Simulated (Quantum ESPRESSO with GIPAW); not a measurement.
# Geometry and NMR shieldings of LiNbF6

Shieldings are sensitive to bond lengths. How much do they change when the atoms of LiNbF6 are relaxed?

Main program and level: Quantum ESPRESSO with GIPAW 8.0dev (patched build); DFT, PBEsol, plane-wave PAW (pslibrary 1.0.0 recipes), relaxation.

## (1) The structure

The structure is trigonal, space group R-3 (No. 148). The conventional cell has a = 5.115 Å, b = 5.115 Å, c = 13.671 Å, α = 90.00°, β = 90.00°, γ = 120.00°. Nb has 6 F at 1.93 Å nearest. F has 1 Nb at 1.93 Å and 1 Li at 1.99 Å nearest. Nearest to Li lie 6 F at 1.99 Å. Farther neighbours and most contacts between anions are not listed.

## (2) Relaxing the atoms

The free atoms are relaxed at fixed cell.

File relax.in:

```
&control
  calculation = 'relax'
  prefix = 'x'
  outdir = './tmp/'
  pseudo_dir = './'
  nstep = 50
  forc_conv_thr = 6.0d-04
  etot_conv_thr = 1.0d-05
/
&system
  ibrav = 0
  nat = 8
  ntyp = 3
  ecutwfc = 50
  ecutrho = 330
  nbnd = 29
/
&electrons
  conv_thr = 1.0d-08
  mixing_beta = 0.7
  electron_maxstep = 100
/
&ions
/
ATOMIC_SPECIES
  Nb 92.906 Nb.pbesol-spn-kjpaw_psl.1.0.0-gipaw.UPF
  F 18.998 F.pbesol-n-kjpaw_psl.1.0.0-gipaw.UPF
  Li 6.940 Li.pbesol-sl-kjpaw_psl.1.0.0-gipaw.UPF
CELL_PARAMETERS angstrom
  2.55731737 1.47646787 4.55700324
  -2.55731737 1.47646787 4.55700324
  0.00000000 -2.95293574 4.55700324
ATOMIC_POSITIONS crystal
  Nb 0.00000000 0.00000000 0.00000000
  F 0.36354659 0.75324906 0.12814175
  F 0.12814175 0.36354659 0.75324906
  F 0.75324906 0.12814175 0.36354659
  F 0.63645341 0.24675094 0.87185825
  F 0.87185825 0.63645341 0.24675094
  F 0.24675094 0.87185825 0.63645341
  Li 0.50000000 0.50000000 0.50000000
K_POINTS automatic
  3 3 3 0 0 0
```

The run is started by

```bash
$ mpirun -np 4 pw.x -nk 4 -in relax.in > relax.out
```

Output:

```text
In Nb.pbesol-spn-kjpaw_psl.1.0.0-gipaw.UPF the largest augmentation function (projectors 6 and 6, L = 0) is 183.7 times
     as large as its charge; the limit is 4.5
     Functions over the limit replaced by smooth ones with the moment of the charge, as mend_augmentation asks: 1
     This moves results (see INPUT_PW). Waves and levels in the save fit builds from 8.0dev_s219 on
     using ibrav=0 with symmetry is DISCOURAGED, use correct ibrav instead

     bravais-lattice index     =            0
     lattice parameter (alat)  =      10.2614  a.u.
     unit-cell volume          =     696.6840 (a.u.)^3
     number of atoms/cell      =            8
     number of atomic types    =            3
     number of electrons       =        58.00
     number of Kohn-Sham states=           29
     kinetic-energy cutoff     =      50.0000  Ry
     charge density cutoff     =     330.0000  Ry
     scf convergence threshold =      1.0E-08
     mixing beta               =       0.7000
     number of iterations used =            8  plain     mixing
     energy convergence thresh.=      1.0E-05
     force convergence thresh. =      6.0E-04
     Exchange-correlation= SLA-PW-PSX-PSC
                           (   1   4  10   8   0   0   0)
     nstep                     =           50

     celldm(1)=  10.261423  celldm(2)=   0.000000  celldm(3)=   0.000000
     celldm(4)=   0.000000  celldm(5)=   0.000000  celldm(6)=   0.000000

     crystal axes: (cart. coord. in units of alat)
               a(1) = (   0.470951   0.271904   0.839210 )
               a(2) = (  -0.470951   0.271904   0.839210 )
               a(3) = (   0.000000  -0.543808   0.839210 )

     reciprocal axes: (cart. coord. in units 2 pi/alat)
               b(1) = (  1.061681  0.612962  0.397199 )
               b(2) = ( -1.061681  0.612962  0.397199 )
               b(3) = (  0.000000 -1.225924  0.397199 )

     PseudoPot. # 1 for Nb read from file:
     ./Nb.pbesol-spn-kjpaw_psl.1.0.0-gipaw.UPF

     PseudoPot. # 2 for F  read from file:
     ./F.pbesol-n-kjpaw_psl.1.0.0-gipaw.UPF

     PseudoPot. # 3 for Li read from file:
     ./Li.pbesol-sl-kjpaw_psl.1.0.0-gipaw.UPF

     atomic species   valence    mass     pseudopotential
     Nb               13.00    92.90600     Nb( 1.00)
     F                 7.00    18.99800     F ( 1.00)
     Li                3.00     6.94000     Li( 1.00)

      6 Sym. Ops., with inversion, found

   Cartesian axes

     site n.     atom                  positions (alat units)
         1        Nb     tau(   1) = (   0.0000000   0.0000000   0.0000000  )
         2        F      tau(   2) = (  -0.1835308   0.2339765   1.0447638  )
         3        F      tau(   3) = (  -0.1108642  -0.2759306   1.0447638  )
         4        F      tau(   4) = (   0.2943950   0.0419541   1.0447638  )
         5        F      tau(   5) = (   0.1835308  -0.2339765   1.4728660  )
         6        F      tau(   6) = (   0.1108642   0.2759306   1.4728660  )
         7        F      tau(   7) = (  -0.2943950  -0.0419541   1.4728660  )
         8        Li     tau(   8) = (   0.0000000   0.0000000   1.2588149  )

     number of k points=     6
                       cart. coord. in units 2pi/alat
        k(    1) = (   0.0000000   0.0000000   0.0000000), wk =   0.0740741
        k(    2) = (  -0.0000000  -0.4086413   0.1323997), wk =   0.4444444
        k(    3) = (  -0.3538937  -0.2043206   0.2647993), wk =   0.4444444
        k(    4) = (  -0.3538937   0.6129619  -0.0000000), wk =   0.4444444
        k(    5) = (  -0.0000000   0.0000000   0.3971990), wk =   0.1481481
        k(    6) = (  -0.0000000   0.8172825   0.1323997), wk =   0.4444444

     Dense  grid:    70609 G-vectors     FFT dimensions: (  60,  60,  60)

     Smooth grid:    33255 G-vectors     FFT dimensions: (  48,  48,  48)

     Check: negative core charge=   -0.000003

     Initial potential from superposition of free atoms

     starting charge      57.9940, renormalised to      58.0000
     Starting wfcs are   42 randomized atomic wfcs

     Self-consistent Calculation

     iteration #  1     ecut=    50.00 Ry     beta= 0.70
     Davidson diagonalization with overlap
     ethr =  1.00E-02,  avg # of iterations =  1.0

     total energy              =    -697.55187215 Ry
     estimated scf accuracy    <       1.59135030 Ry

     iteration #  2     ecut=    50.00 Ry     beta= 0.70
     Davidson diagonalization with overlap
     ethr =  2.74E-03,  avg # of iterations =  5.8

     total energy              =    -696.77094683 Ry
     estimated scf accuracy    <       8.45170643 Ry

     iteration #  3     ecut=    50.00 Ry     beta= 0.70
     Davidson diagonalization with overlap
     ethr =  2.74E-03,  avg # of iterations =  5.0

     total energy              =    -698.44631438 Ry
     estimated scf accuracy    <       0.14626972 Ry

     iteration #  4     ecut=    50.00 Ry     beta= 0.70
     Davidson diagonalization with overlap
     ethr =  2.52E-04,  avg # of iterations =  2.0

     total energy              =    -698.41605601 Ry
     estimated scf accuracy    <       0.08006420 Ry

     iteration #  5     ecut=    50.00 Ry     beta= 0.70
     Davidson diagonalization with overlap
     ethr =  1.38E-04,  avg # of iterations =  4.5

     total energy              =    -698.43993732 Ry
[...]
Diagonalizing with lowered threshold

[...]
End of self-consistent calculation
     [one-electron energies left out]

!    total energy              =    -698.44428298 Ry
     total all-electron energy =     -8846.772200 Ry
[...]
The total energy is the sum of the following terms:
     one-electron contribution =    -231.82876234 Ry
     hartree contribution      =     143.24974893 Ry
     xc contribution           =     -78.44214339 Ry
     ewald contribution        =    -252.50457899 Ry
     one-center paw contrib.   =    -278.91854719 Ry

     convergence has been achieved in   7 iterations

     Forces acting on atoms (cartesian axes, Ry/au):

[...]
Total force =     0.002351     Total SCF correction =     0.000037
     Energy error            =      2.8E-05 Ry
     Gradient error          =      7.8E-04 Ry/Bohr

     number of scf cycles    =  10
     number of bfgs steps    =   9

     energy             old  =    -698.4442546283 Ry
     energy             new  =    -698.4442829778 Ry

     CASE: energy            _new < energy            _old

     new trust radius        =       0.0088459981 bohr
     new conv_thr            =       0.0000000001 Ry

ATOMIC_POSITIONS (crystal)
[...]
XML data file
     NEW-OLD atomic charge density approx. for the potential

     Check: negative core charge=   -0.000003

     Self-consistent Calculation

[...]
Threshold (ethr) on eigenvalues was too large:
     Diagonalizing with lowered threshold

[...]
End of self-consistent calculation
     [one-electron energies left out]

!    total energy              =    -698.44429205 Ry
     total all-electron energy =     -8846.772209 Ry
[...]
The total energy is the sum of the following terms:
     one-electron contribution =    -232.08862155 Ry
     hartree contribution      =     143.37823516 Ry
     xc contribution           =     -78.44576983 Ry
     ewald contribution        =    -252.36946399 Ry
     one-center paw contrib.   =    -278.91867185 Ry

     convergence has been achieved in   7 iterations

     Forces acting on atoms (cartesian axes, Ry/au):

[...]
Total force =     0.001639     Total SCF correction =     0.000039
     Energy error            =      9.1E-06 Ry
     Gradient error          =      6.5E-04 Ry/Bohr

     number of scf cycles    =  11
     number of bfgs steps    =  10

     energy             old  =    -698.4442829778 Ry
     energy             new  =    -698.4442920517 Ry

     CASE: energy            _new < energy            _old

     new trust radius        =       0.0015082313 bohr
     new conv_thr            =            1.0E-10 Ry

ATOMIC_POSITIONS (crystal)
[...]
XML data file
     NEW-OLD atomic charge density approx. for the potential

     Check: negative core charge=   -0.000003

     Self-consistent Calculation

[...]
Threshold (ethr) on eigenvalues was too large:
     Diagonalizing with lowered threshold

[...]
total energy              =    -698.44429397 Ry
[...]
iteration #  2     ecut=    50.00 Ry     beta= 0.70
     Davidson diagonalization with overlap
     ethr =  1.09E-09,  avg # of iterations =  4.0

     total energy              =    -698.44429402 Ry
     estimated scf accuracy    <       0.00000027 Ry

     iteration #  3     ecut=    50.00 Ry     beta= 0.70
     Davidson diagonalization with overlap
     ethr =  4.58E-10,  avg # of iterations =  4.5

     total energy              =    -698.44429410 Ry
     estimated scf accuracy    <       0.00000013 Ry

     iteration #  4     ecut=    50.00 Ry     beta= 0.70
     Davidson diagonalization with overlap
     ethr =  2.27E-10,  avg # of iterations =  3.0

     total energy              =    -698.44429412 Ry
     estimated scf accuracy    <          2.2E-09 Ry

     iteration #  5     ecut=    50.00 Ry     beta= 0.70
     Davidson diagonalization with overlap
     ethr =  3.78E-12,  avg # of iterations =  4.5

     total energy              =    -698.44429412 Ry
     estimated scf accuracy    <          9.8E-10 Ry

     iteration #  6     ecut=    50.00 Ry     beta= 0.70
     Davidson diagonalization with overlap
     ethr =  1.69E-12,  avg # of iterations =  3.2

     End of self-consistent calculation
     [one-electron energies left out]

!    total energy              =    -698.44429412 Ry
     total all-electron energy =     -8846.772211 Ry
     estimated scf accuracy    <          8.0E-12 Ry

     The total energy is the sum of the following terms:
     one-electron contribution =    -232.16687523 Ry
     hartree contribution      =     143.41732016 Ry
     xc contribution           =     -78.44702623 Ry
     ewald contribution        =    -252.32898434 Ry
     one-center paw contrib.   =    -278.91872848 Ry

     convergence has been achieved in   6 iterations

     Forces acting on atoms (cartesian axes, Ry/au):

[...]
atom    4 type  2   force =    -0.00003689   -0.00000195   -0.00046047
     atom    5 type  2   force =    -0.00002014    0.00003097    0.00046047
     atom    6 type  2   force =    -0.00001675   -0.00003292    0.00046047
     atom    7 type  2   force =     0.00003689    0.00000195    0.00046047
     atom    8 type  3   force =     0.00000000   -0.00000000    0.00000000

     Total force =     0.001132     Total SCF correction =     0.000011
     Energy error            =      2.1E-06 Ry
     Gradient error          =      4.6E-04 Ry/Bohr

     bfgs converged in  12 scf cycles and  11 bfgs steps
     (criteria: energy <  1.0E-05 Ry, force <  6.0E-04 Ry/Bohr)

     End of BFGS Geometry Optimization

     Final energy             =    -698.4442941242 Ry

     File ./tmp/x.bfgs deleted, as requested
Begin final coordinates

ATOMIC_POSITIONS (crystal)
[...]
F                0.7553239533        0.1318282537        0.3553811473
F                0.6446188527        0.2446760467        0.8681717463
F                0.8681717464        0.6446188527        0.2446760467
F                0.2446760467        0.8681717463        0.6446188527
Li               0.5000000000        0.5000000000        0.5000000000
End final coordinates

     XML data file, charge density, pseudopotentials, collected wavefunctions

   JOB DONE.
```

It took 1.9 min on 4 MPI ranks of Arm Neoverse V1, shared host; peak memory 0.65 GiB.

The steps of the relaxation:

```
step  energy less that of the first step (eV)  largest force (eV/Å)
   1                                   0.0000                0.7301
   2                                  -0.0462                0.2905
   3                                  -0.0545                0.0350
   4                                  -0.0546                0.0287
   5                                  -0.0547                0.0280
   6                                  -0.0549                0.0286
   7                                  -0.0552                0.0295
   8                                  -0.0555                0.0300
   9                                  -0.0559                0.0290
  10                                  -0.0563                0.0247
  11                                  -0.0564                0.0172
  12                                  -0.0565                0.0119
```

The atoms that moved most (Å):

```
atom      dx      dy      dz  length
  F2  -0.026  -0.020  -0.011   0.035
  F5   0.026   0.020   0.011   0.035
  F4  -0.004   0.033  -0.011   0.035
  F7   0.004  -0.033   0.011   0.035
  F3   0.030  -0.013  -0.011   0.035
  F6  -0.030   0.013   0.011   0.035
```

The relaxed structure:

```xyz
8
Lattice="2.5573 1.4765 4.5570 -2.5573 1.4765 4.5570 0.0000 -2.9529 4.5570" Properties=species:S:1:pos:R:3 pbc="T T T"
Nb    0.0000    0.0000    0.0000
F    -1.0228    1.2506    5.6622
F    -0.5717   -1.5111    5.6622
F     1.5945    0.2604    5.6622
F     1.0228   -1.2506    8.0088
F     0.5717    1.5111    8.0088
F    -1.5945   -0.2604    8.0088
Li    0.0000    0.0000    6.8355
```

The relaxation ends 7.1 meV an atom lower, with a largest force of 0.012 eV/Å.

## (3) Shieldings on the relaxed structure

The current that a uniform magnetic field induces gives the shielding at each nucleus.

pw.x and gipaw.x (a patched development version of Quantum ESPRESSO), PBEsol, 55 Ry, mesh 3×3×3.

File nmr.in:

```
&inputgipaw
  job = 'nmr'
  prefix = 'x'
  tmp_dir = './tmp/'
  restart_mode = 'from_scratch'
  verbosity = 'low'
  q_gipaw = 0.01
  spline_ps = .true.
  conv_threshold = 1.0d-11
  use_nmr_macroscopic_shape = .false.
  pawproj(1) = .true.
  pawproj(2) = .true.
  pawproj(3) = .true.
/
```

The run is started by

```bash
$ mpirun -np 4 gipaw.x -in nmr.in > nmr.out
```

Output:

```text
[banner, memory and clock lines left out]
[a note of our patched build left out]

     Parallelizing q-star over 1 images

     IMPORTANT: XC functional enforced from input :
     Exchange-correlation= PBESOL
                           (   1   4  10   8   0   0   0)
     Any further DFT definition will be discarded
     Please, verify this is what you really want

     In Nb.pbesol-spn-kjpaw_psl.1.0.0-gipaw.UPF the largest augmentation function (projectors 6 and 6, L = 0) is 183.7 times
     as large as its charge; the limit is 4.5
     Functions over the limit replaced by smooth ones with the moment of the charge, as in the saved run: 1

     Check: negative core charge=   -0.000003
[...]
projs nearly linearly dependent: l=0  n1,n2= 1, 2  s=  0.99591813
[...]
WARNING: some symmetry operations do not permute x, y and z, so the susceptibility and the shape term are
     wrong: all shieldings move alike (in wurtzite BN nosym gave 13 and 6 ppm more at 3 and 6 points an axis).
     Run pw.x with nosym, and raise the mesh until the susceptibility stays

[...]
Total NMR chemical shifts in ppm: ---------------------------------------
     (adopting the Simpson convention for anisotropy and asymmetry)-----------

     Atom  1  Nb  pos: (  0.000000  0.000000  0.000000)  Total sigma:         758.26
[...]
Nb      1    anisotropy:     23.61    eta:    0.0000
[...]
Atom  2  F   pos: ( -0.188354  0.230316  1.042746)  Total sigma:          14.15
[...]
F       2    anisotropy:    375.31    eta:    0.0243
[...]
Atom  3  F   pos: ( -0.105283 -0.278277  1.042746)  Total sigma:          14.15
[...]
Atom  4  F   pos: (  0.293636  0.047961  1.042746)  Total sigma:          14.15
[...]
Atom  5  F   pos: (  0.188354 -0.230316  1.474883)  Total sigma:          14.15
[...]
Atom  6  F   pos: (  0.105283  0.278277  1.474883)  Total sigma:          14.15
[...]
Atom  7  F   pos: ( -0.293636 -0.047961  1.474883)  Total sigma:          14.15
[...]
Atom  8  Li  pos: (  0.000000  0.000000  1.258815)  Total sigma:          85.91
[...]
Li      8    anisotropy:      0.99    eta:    0.0000
[...]
```

The job ended after 3 min (4 MPI ranks; peak memory 0.45 GiB; 12 min of CPU time).

Before and after:

```
site  atom no.  mean bond before (Å)  after (Å)  σ_iso before (ppm)  after (ppm)
  Nb         1                 1.930      1.905               682.2        758.3
   F         2                 1.960      1.951                -3.6         14.2
  Li         8                 1.990      1.997               85.95        85.91
```

## (4) Results

| Quantity | Value |
| --- | --- |
| σ_iso of Nb | 758 ppm |
| σ_iso of F | 14.2 ppm |
| σ_iso of Li | 85.91 ppm |

In words: The largest change of shielding is +76.1 ppm, on Nb. The largest move of an atom is 0.035 Å in the cell's frame. The scalar-relativistic files are used with non-relativistic response operators, which weighs most on the heavy atoms' own shieldings. This build of gipaw.x prints that it is not audited and that its numbers are no references by themselves. The session's other runs are not shown; 1 of its 12 runs failed.

[Banner, clock, file and message-heading lines were taken out of the pw.x and gipaw.x logs.]

[Logs are printed without paths, hosts, clocks, repeated set-up lines and the standing remarks that a program may print on its own settings, such as how far it seeks lower states.]

[Hosts, paths, dates, database ids (printed as entryN), source tags and the programs' standing remarks are cut or masked in the printed files.]
